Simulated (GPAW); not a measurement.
## A GW run on SiO2 (Quartz) in GPAW, with inputs changed

Aim: change inputs of a GW run on SiO2 (Quartz) and see what moves.

Method: PBE and many-body steps on it, plane waves, in GPAW 26.7.0.

**1. The structure**

It takes space group P3_121 (No. 152, trigonal). Conventional cell: a = 4.916 Å, b = 4.916 Å, c = 5.409 Å, α = 90.00°, β = 90.00°, γ = 120.00°. Nearest to Si lie 4 O at 1.61 Å. Nearest to O lie 2 Si at 1.61 Å. Farther neighbours and most contacts between anions are not listed.

As a file:

```cif
data_structure
_symmetry_space_group_name_H-M 'P 1'
_symmetry_Int_Tables_number 1
_cell_length_a 4.9158
_cell_length_b 4.9158
_cell_length_c 5.4091
_cell_angle_alpha 90.000
_cell_angle_beta 90.000
_cell_angle_gamma 120.000
_cell_volume 113.20
loop_
_atom_site_label
_atom_site_type_symbol
_atom_site_fract_x
_atom_site_fract_y
_atom_site_fract_z
_atom_site_occupancy
Si1 Si 0.53030 0.00000 0.33333 1
Si2 Si 0.00000 0.53030 0.66667 1
Si3 Si 0.46970 0.46970 0.00000 1
O4 O 0.14620 0.41420 0.88100 1
O5 O 0.58580 0.73200 0.21433 1
O6 O 0.26800 0.85380 0.54767 1
O7 O 0.41420 0.14620 0.11900 1
O8 O 0.73200 0.58580 0.78567 1
O9 O 0.85380 0.26800 0.45233 1
```

The cell and positions come from the Crystallography Open Database and are kept as given unless a step says otherwise.

**2. Base**

This step: GPAW 26.7.0; G0W0 on PBE, plane waves, PAW.

G0W0 replaces the xc potential by the self-energy, built once from these orbitals. Only a window of levels is corrected, while the sums run over the empty bands that the input names.

run.py reads:

```python
import json
import numpy as np
from gpaw.mpi import world
from gpaw.response.g0w0 import G0W0

gw = G0W0('full.gpw',
    filename='gw',
    kpts=[0, 11],
    bands=(22, 26),
    ecut=50,
    nbands=90,
    integrate_gamma='WS',
    ppa=True)
gw.calculate()
res = {mode: {k: v for k, v in r.items() if k != 'sigma_eskwn'}
       for mode, r in gw.all_results.items()}

if world.rank == 0:
    with open('result.json', 'w') as f:
        json.dump(res, f, default=lambda x: x.tolist())
```

Launch:

```bash
$ mpirun -n 4 gpaw python run.py
```

Numbers of over 12 decimals in the logs are rounded to 6 here.

What it wrote:

```text
Using integrator: PointIntegrator
FrequencyGridDescriptor(from 0.000+0.000j to 0.000+27.211j eV, 2 points)
Nonperiodic BCs:  [False False False]
Using integrator: PointIntegrator
FrequencyGridDescriptor(from 0.000+0.000j to 0.000+27.211j eV, 2 points)
Nonperiodic BCs:  [False False False]
  ___  _ _ _
 |   || | | |
 | | || | | |
 |__ ||_____|
 |___|

BZ k-points: Symmetries present (total): 2

  [... matrices ...]
36 k-points: 3 x 3 x 4 Monkhorst-Pack grid + [0.000000,0.000000,1/8]
14 k-points in the irreducible part of the Brillouin zone
       k-points in crystal coordinates                weights
   0:     0.00000000    0.00000000    0.00000000          1/36
   1:     0.00000000    0.00000000    0.25000000          2/36
   2:     0.00000000    0.00000000    0.50000000          1/36
   3:     0.33333333   -0.33333333   -0.25000000          2/36
   4:     0.33333333   -0.33333333    0.00000000          2/36
   5:     0.33333333   -0.33333333    0.25000000          2/36
   6:     0.33333333   -0.33333333    0.50000000          2/36
   7:     0.33333333    0.00000000   -0.25000000          4/36
   8:     0.33333333    0.00000000    0.00000000          4/36
   9:     0.33333333    0.00000000    0.25000000          4/36
          ...
  13:     0.33333333    0.33333333    0.50000000          2/36

Distributing spins, k-points and bands (1 x 2 x 4) over 4 processes
Number of blocks: 1

Quasi particle states:
k-points (IBZ indices): [0, 11]
Band range: (22, 26)
  [... matrices ...]
Computational parameters:
Plane wave cut-off: 50 eV
Number of bands: 90
Coulomb cutoff: None
Broadening: 0.1 eV

fxc modes: GW
Kernel: RPA
Using Godby-Needs plasmon-pole approximation:
  Fitting energy: i*E0, E0 = 1.000 Hartree
Summing all q:

Calculating screened Coulomb potential
No Coulomb truncation
FrequencyGridDescriptor(from 0.000+0.000j to 0.000+27.211j eV, 2 points)
Removing empty qpoint cache files...

Calculating chi0 body with:
    Ground state adapter containing:
    Number of spins: 1
    Number of kpoints: 36
    Number of irreducible kpoints: 14
    Number of completely occupied states: 24
    Number of partially occupied states: 24
    Occupied states memory: 9.1875 M / cpu

    Linear response parametrization:
    q_c: [0.0, 0.0, 0.0]
    Number of frequency points: 2
    Planewave cutoff: 50.0
    Number of bands: 90
    Number of planewaves: 85
    Broadening (eta): 1e-06
    comm.size: 4
    kncomm.size: 4
    blockcomm.size: 1

    Memory estimate of potentially large arrays:
        chi0_wGG: 0.220490 M / cpu
Integrating chi0 body.

Symmetries of q_c:
    Direct symmetries (Uq -> q): 2
    Indirect symmetries (TUq -> q): 2
In total 4 allowed symmetries.

  [... matrices ...]
14 groups of equivalent kpoints. 61.111111% reduction.

Integral kind: response function
Integrating chi0 head and wings.

Symmetries of q_c:
    Direct symmetries (Uq -> q): 2
    Indirect symmetries (TUq -> q): 2
In total 4 allowed symmetries.

  [... matrices ...]
14 groups of equivalent kpoints. 61.111111% reduction.

Integral kind: response function wings

Calculating chi0 body with:
    Ground state adapter containing:
    Number of spins: 1
    Number of kpoints: 36
    Number of irreducible kpoints: 14
    Number of completely occupied states: 24
    Number of partially occupied states: 24
    Occupied states memory: 9.1875 M / cpu

[... the further q-points ...]

Results:
f:      Occupation numbers
eps:     KS-eigenvalues [eV]
vxc:     KS vxc [eV]
exx:     Exact exchange [eV]
sigma:   Self-energies [eV]
dsigma:  Self-energy derivatives
Z:       Renormalization factors
qp:      QP-energies [eV]

k-point 0 (0): (0.000, 0.000, 0.000)                GW
band       f     eps     vxc     exx   sigma  dsigma       Z      qp
                                                                   GW
  22   1.000   1.072 -20.351 -26.268   4.180  -0.205   0.830  -0.370
  23   1.000   1.072 -20.351 -26.268   4.180  -0.205   0.830  -0.370
  24   0.000   7.421 -12.354  -7.782  -2.964  -0.137   0.879   8.835
  25   0.000  10.688 -11.940  -6.604  -3.079  -0.146   0.873  12.658

k-point 1 (11): (0.333, 0.333, 0.000)                GW
band       f     eps     vxc     exx   sigma  dsigma       Z      qp
                                                                   GW
  22   1.000   0.949 -20.586 -26.568   4.247  -0.207   0.829  -0.489
  23   1.000   1.390 -20.956 -26.823   4.229  -0.205   0.830   0.030
  24   0.000  10.352 -13.759  -8.453  -3.015  -0.151   0.869  12.342
  25   0.000  10.352 -13.759  -8.453  -3.016  -0.151   0.869  12.342
```

Run time: 57 s. Hardware: 4 MPI ranks of Intel Xeon Platinum 8375C at 2.90GHz (Ice Lake), shared host; peak memory 1.6 GiB; 3.8 min of CPU time.

This step gave:

```
G0W0 gap on the points computed              : 8.805 eV
least direct G0W0 gap on the computed points : 9.205 eV
Z at the valence top                         : 0.8302
Z at the conduction bottom                   : 0.8794
starting gap on the mesh                     : 6.031 eV
k of the valence top                         : 0.3333, 0.3333, 0
k of the conduction bottom                   : 0, 0, 0
```

The gap on the mesh goes from 6.03 eV to 8.80 eV, a correction of +2.77 eV.

**3. Fewer bands**

run.py, as its differences from that of step 2:

```diff
@@ -10,3 +10,3 @@
     ecut=50,
-    nbands=90,
+    nbands=28,
     integrate_gamma='WS',
```

Launch:

```bash
$ mpirun -n 4 gpaw python run.py
```

What it wrote:

```text
Using integrator: PointIntegrator
FrequencyGridDescriptor(from 0.000+0.000j to 0.000+27.211j eV, 2 points)
Nonperiodic BCs:  [False False False]
Using integrator: PointIntegrator
FrequencyGridDescriptor(from 0.000+0.000j to 0.000+27.211j eV, 2 points)
Nonperiodic BCs:  [False False False]
  ___  _ _ _
 |   || | | |
 | | || | | |
 |__ ||_____|
 |___|

BZ k-points: Symmetries present (total): 2

  [... matrices ...]
36 k-points: 3 x 3 x 4 Monkhorst-Pack grid + [0.000000,0.000000,1/8]
14 k-points in the irreducible part of the Brillouin zone
       k-points in crystal coordinates                weights
   0:     0.00000000    0.00000000    0.00000000          1/36
   1:     0.00000000    0.00000000    0.25000000          2/36
   2:     0.00000000    0.00000000    0.50000000          1/36
[...]
9:     0.33333333    0.00000000    0.25000000          4/36
          ...
  13:     0.33333333    0.33333333    0.50000000          2/36

Distributing spins, k-points and bands (1 x 2 x 4) over 4 processes
Number of blocks: 1

Quasi particle states:
k-points (IBZ indices): [0, 11]
Band range: (22, 26)
  [... matrices ...]
Computational parameters:
Plane wave cut-off: 50 eV
Number of bands: 28
Coulomb cutoff: None
Broadening: 0.1 eV

fxc modes: GW
Kernel: RPA
Using Godby-Needs plasmon-pole approximation:
  Fitting energy: i*E0, E0 = 1.000 Hartree
Summing all q:

Calculating screened Coulomb potential
No Coulomb truncation
FrequencyGridDescriptor(from 0.000+0.000j to 0.000+27.211j eV, 2 points)
Removing empty qpoint cache files...

Calculating chi0 body with:
    Ground state adapter containing:
    Number of spins: 1
    Number of kpoints: 36
    Number of irreducible kpoints: 14
    Number of completely occupied states: 24
[...]
q_c: [0.0, 0.0, 0.0]
    Number of frequency points: 2
    Planewave cutoff: 50.0
    Number of bands: 28
    Number of planewaves: 85
    Broadening (eta): 1e-06
    comm.size: 4
    kncomm.size: 4
    blockcomm.size: 1

    Memory estimate of potentially large arrays:
        chi0_wGG: 0.220490 M / cpu
Integrating chi0 body.

Symmetries of q_c:
    Direct symmetries (Uq -> q): 2
    Indirect symmetries (TUq -> q): 2
In total 4 allowed symmetries.

  [... matrices ...]
14 groups of equivalent kpoints. 61.111111% reduction.

Integral kind: response function
Integrating chi0 head and wings.

Symmetries of q_c:
    Direct symmetries (Uq -> q): 2
    Indirect symmetries (TUq -> q): 2
In total 4 allowed symmetries.

  [... matrices ...]
14 groups of equivalent kpoints. 61.111111% reduction.

Integral kind: response function wings

Calculating chi0 body with:
    Ground state adapter containing:
    Number of spins: 1
    Number of kpoints: 36
    Number of irreducible kpoints: 14
    Number of completely occupied states: 24
    Number of partially occupied states: 24
    Occupied states memory: 9.1875 M / cpu

[... the further q-points ...]

Results:
f:      Occupation numbers
eps:     KS-eigenvalues [eV]
vxc:     KS vxc [eV]
exx:     Exact exchange [eV]
sigma:   Self-energies [eV]
dsigma:  Self-energy derivatives
Z:       Renormalization factors
qp:      QP-energies [eV]

k-point 0 (0): (0.000, 0.000, 0.000)                GW
band       f     eps     vxc     exx   sigma  dsigma       Z      qp
                                                                   GW
  22   1.000   1.072 -20.351 -26.268   2.334  -0.155   0.866  -2.032
  23   1.000   1.072 -20.351 -26.268   2.333  -0.155   0.866  -2.032
  24   0.000   7.421 -12.354  -7.782  -1.004  -0.085   0.921  10.708
[...]
k-point 1 (11): (0.333, 0.333, 0.000)                GW
band       f     eps     vxc     exx   sigma  dsigma       Z      qp
                                                                   GW
[...]
24   0.000  10.352 -13.759  -8.453  -0.797  -0.081   0.925  14.523
  25   0.000  10.352 -13.759  -8.453  -0.798  -0.081   0.925  14.522
```

Elapsed: 15 s, on 4 MPI ranks; peak memory 1.6 GiB.

Numbers from this step:

| Quantity | Value |
| --- | --- |
| G0W0 gap on the points computed | 12.38 eV |
| least direct G0W0 gap on the computed points | 12.74 eV |
| Z at the valence top | 0.8679 |
| Z at the conduction bottom | 0.9214 |
| starting gap on the mesh | 6.031 eV |
| k of the valence top | 0.3333, 0.3333, 0 |
| k of the conduction bottom | 0, 0, 0 |

**4. Low response cutoff**

run.py, as its differences from that of step 3:

```diff
@@ -9,4 +9,4 @@
     bands=(22, 26),
-    ecut=50,
-    nbands=28,
+    ecut=30,
+    nbands=90,
     integrate_gamma='WS',
```

Launch:

```bash
$ mpirun -n 4 gpaw python run.py
```

What it wrote:

```text
Using integrator: PointIntegrator
FrequencyGridDescriptor(from 0.000+0.000j to 0.000+27.211j eV, 2 points)
Nonperiodic BCs:  [False False False]
Using integrator: PointIntegrator
FrequencyGridDescriptor(from 0.000+0.000j to 0.000+27.211j eV, 2 points)
Nonperiodic BCs:  [False False False]
  ___  _ _ _
 |   || | | |
 | | || | | |
 |__ ||_____|
 |___|

BZ k-points: Symmetries present (total): 2

  [... matrices ...]
36 k-points: 3 x 3 x 4 Monkhorst-Pack grid + [0.000000,0.000000,1/8]
14 k-points in the irreducible part of the Brillouin zone
       k-points in crystal coordinates                weights
   0:     0.00000000    0.00000000    0.00000000          1/36
   1:     0.00000000    0.00000000    0.25000000          2/36
   2:     0.00000000    0.00000000    0.50000000          1/36
[...]
9:     0.33333333    0.00000000    0.25000000          4/36
          ...
  13:     0.33333333    0.33333333    0.50000000          2/36

Distributing spins, k-points and bands (1 x 2 x 4) over 4 processes
Number of blocks: 1

Quasi particle states:
k-points (IBZ indices): [0, 11]
Band range: (22, 26)
  [... matrices ...]
Computational parameters:
Plane wave cut-off: 30 eV
Number of bands: 90
Coulomb cutoff: None
Broadening: 0.1 eV

fxc modes: GW
Kernel: RPA
Using Godby-Needs plasmon-pole approximation:
  Fitting energy: i*E0, E0 = 1.000 Hartree
Summing all q:

Calculating screened Coulomb potential
No Coulomb truncation
FrequencyGridDescriptor(from 0.000+0.000j to 0.000+27.211j eV, 2 points)
Removing empty qpoint cache files...

Calculating chi0 body with:
    Ground state adapter containing:
    Number of spins: 1
    Number of kpoints: 36
    Number of irreducible kpoints: 14
    Number of completely occupied states: 24
[...]
q_c: [0.0, 0.0, 0.0]
    Number of frequency points: 2
    Planewave cutoff: 30.0
    Number of bands: 90
    Number of planewaves: 41
    Broadening (eta): 1e-06
    comm.size: 4
    kncomm.size: 4
    blockcomm.size: 1

    Memory estimate of potentially large arrays:
        chi0_wGG: 0.051300 M / cpu
Integrating chi0 body.

Symmetries of q_c:
    Direct symmetries (Uq -> q): 2
    Indirect symmetries (TUq -> q): 2
In total 4 allowed symmetries.

  [... matrices ...]
14 groups of equivalent kpoints. 61.111111% reduction.

Integral kind: response function
Integrating chi0 head and wings.

Symmetries of q_c:
    Direct symmetries (Uq -> q): 2
    Indirect symmetries (TUq -> q): 2
In total 4 allowed symmetries.

  [... matrices ...]
14 groups of equivalent kpoints. 61.111111% reduction.

Integral kind: response function wings

Calculating chi0 body with:
    Ground state adapter containing:
    Number of spins: 1
    Number of kpoints: 36
    Number of irreducible kpoints: 14
    Number of completely occupied states: 24
    Number of partially occupied states: 24
    Occupied states memory: 9.1875 M / cpu

[... the further q-points ...]

Results:
f:      Occupation numbers
eps:     KS-eigenvalues [eV]
vxc:     KS vxc [eV]
exx:     Exact exchange [eV]
sigma:   Self-energies [eV]
dsigma:  Self-energy derivatives
Z:       Renormalization factors
qp:      QP-energies [eV]

k-point 0 (0): (0.000, 0.000, 0.000)                GW
band       f     eps     vxc     exx   sigma  dsigma       Z      qp
                                                                   GW
  22   1.000   1.072 -20.351 -26.268   3.756  -0.186   0.843  -0.750
  23   1.000   1.072 -20.351 -26.268   3.756  -0.186   0.843  -0.750
  24   0.000   7.421 -12.354  -7.782  -3.119  -0.136   0.880   8.700
[...]
k-point 1 (11): (0.333, 0.333, 0.000)                GW
band       f     eps     vxc     exx   sigma  dsigma       Z      qp
                                                                   GW
[...]
24   0.000  10.352 -13.759  -8.453  -3.184  -0.148   0.871  12.201
  25   0.000  10.352 -13.759  -8.453  -3.184  -0.148   0.871  12.201
```

Wall time 55 s (4 MPI ranks); peak memory 1.6 GiB; 3.7 min of CPU time.

Numbers from this step:

```yaml
g0w0_gap_on_the_points_computed: 9.076 eV
least_direct_g0w0_gap_on_the_computed_points: 9.449 eV
z_at_the_valence_top: 0.8440
z_at_the_conduction_bottom: 0.8800
starting_gap_on_the_mesh: 6.031 eV
k_of_the_valence_top: 0.3333, 0.3333, 0
k_of_the_conduction_bottom: 0, 0, 0
```

**5. Fit frequency of the plasmon pole**

run.py, as its differences from that of step 4:

```diff
@@ -9,6 +9,7 @@
     bands=(22, 26),
-    ecut=30,
+    ecut=50,
     nbands=90,
     integrate_gamma='WS',
-    ppa=True)
+    ppa=True,
+    E0=10.0)
 gw.calculate()
```

Launch:

```bash
$ mpirun -n 4 gpaw python run.py
```

What it wrote:

```text
Using integrator: PointIntegrator
FrequencyGridDescriptor(from 0.000+0.000j to 0.000+10.000j eV, 2 points)
Nonperiodic BCs:  [False False False]
Using integrator: PointIntegrator
FrequencyGridDescriptor(from 0.000+0.000j to 0.000+10.000j eV, 2 points)
Nonperiodic BCs:  [False False False]
  ___  _ _ _
 |   || | | |
 | | || | | |
 |__ ||_____|
 |___|

BZ k-points: Symmetries present (total): 2

  [... matrices ...]
36 k-points: 3 x 3 x 4 Monkhorst-Pack grid + [0.000000,0.000000,1/8]
14 k-points in the irreducible part of the Brillouin zone
[...]
GW
  22   1.000   1.072 -20.351 -26.268   4.188  -0.224   0.817  -0.341
  23   1.000   1.072 -20.351 -26.268   4.188  -0.224   0.817  -0.341
  24   0.000   7.421 -12.354  -7.782  -2.934  -0.148   0.871   8.848
[...]
k-point 1 (11): (0.333, 0.333, 0.000)                GW
band       f     eps     vxc     exx   sigma  dsigma       Z      qp
                                                                   GW
[...]
24   0.000  10.352 -13.759  -8.453  -3.001  -0.165   0.859  12.331
  25   0.000  10.352 -13.759  -8.453  -3.001  -0.165   0.859  12.331
```

The job ended after 58 s (4 MPI ranks; peak memory 1.6 GiB).

This step gave:

- G0W0 gap on the points computed: 8.796 eV
- least direct G0W0 gap on the computed points: 9.189 eV
- starting gap on the mesh: 6.031 eV
- k of the valence top: 0.3333, 0.3333, 0
- k of the conduction bottom: 0, 0, 0

Against G0W0 in GPAW (3×3×4 mesh, 90 bands, screening to 50 eV, Godby-Needs plasmon pole), the gap moves by −0.009 eV.

**6. Treatment of q = 0**

run.py, as its differences from that of step 5:

```diff
@@ -11,5 +11,4 @@
     nbands=90,
-    integrate_gamma='WS',
-    ppa=True,
-    E0=10.0)
+    integrate_gamma='reciprocal',
+    ppa=True)
 gw.calculate()
```

Launch:

```bash
$ mpirun -n 4 gpaw python run.py
```

What it wrote:

```text
Using integrator: PointIntegrator
FrequencyGridDescriptor(from 0.000+0.000j to 0.000+27.211j eV, 2 points)
Nonperiodic BCs:  [False False False]
Using integrator: PointIntegrator
FrequencyGridDescriptor(from 0.000+0.000j to 0.000+27.211j eV, 2 points)
Nonperiodic BCs:  [False False False]
  ___  _ _ _
 |   || | | |
 | | || | | |
 |__ ||_____|
 |___|

BZ k-points: Symmetries present (total): 2

  [... matrices ...]
36 k-points: 3 x 3 x 4 Monkhorst-Pack grid + [0.000000,0.000000,1/8]
14 k-points in the irreducible part of the Brillouin zone
[...]
GW
  22   1.000   1.072 -20.351 -26.268   4.127  -0.203   0.831  -0.416
  23   1.000   1.072 -20.351 -26.268   4.126  -0.203   0.831  -0.417
  24   0.000   7.421 -12.354  -7.782  -2.915  -0.135   0.881   8.881
[...]
k-point 1 (11): (0.333, 0.333, 0.000)                GW
band       f     eps     vxc     exx   sigma  dsigma       Z      qp
                                                                   GW
[...]
24   0.000  10.352 -13.759  -8.453  -2.961  -0.149   0.870  12.393
  25   0.000  10.352 -13.759  -8.453  -2.963  -0.149   0.870  12.391
```

The job ended after 57 s (4 MPI ranks; peak memory 1.6 GiB; 3.8 min of CPU time).

This step gave:

```yaml
g0w0_gap_on_the_points_computed: 8.897 eV
least_direct_g0w0_gap_on_the_computed_points: 9.297 eV
starting_gap_on_the_mesh: 6.031 eV
k_of_the_valence_top: 0.3333, 0.3333, 0
k_of_the_conduction_bottom: 0, 0, 0
```

Against G0W0 in GPAW (3×3×4 mesh, 90 bands, screening to 50 eV, Godby-Needs plasmon pole), the gap moves by +0.092 eV.

[end of part 1 of 2]

[Paths, hosts, dates, memory and timing lines, banners, echoed tables and standing remarks are left out of the program output.]

[Logs are printed without paths, hosts, clocks, repeated set-up lines and the standing remarks that a program may print on its own settings, such as how far it seeks lower states.]

[Runs of the session that timed out or met a known fault of the program may be left out.]

[Hosts, paths, dates, database ids (printed as entryN), source tags and the programs' standing remarks are cut or masked in the printed files.]
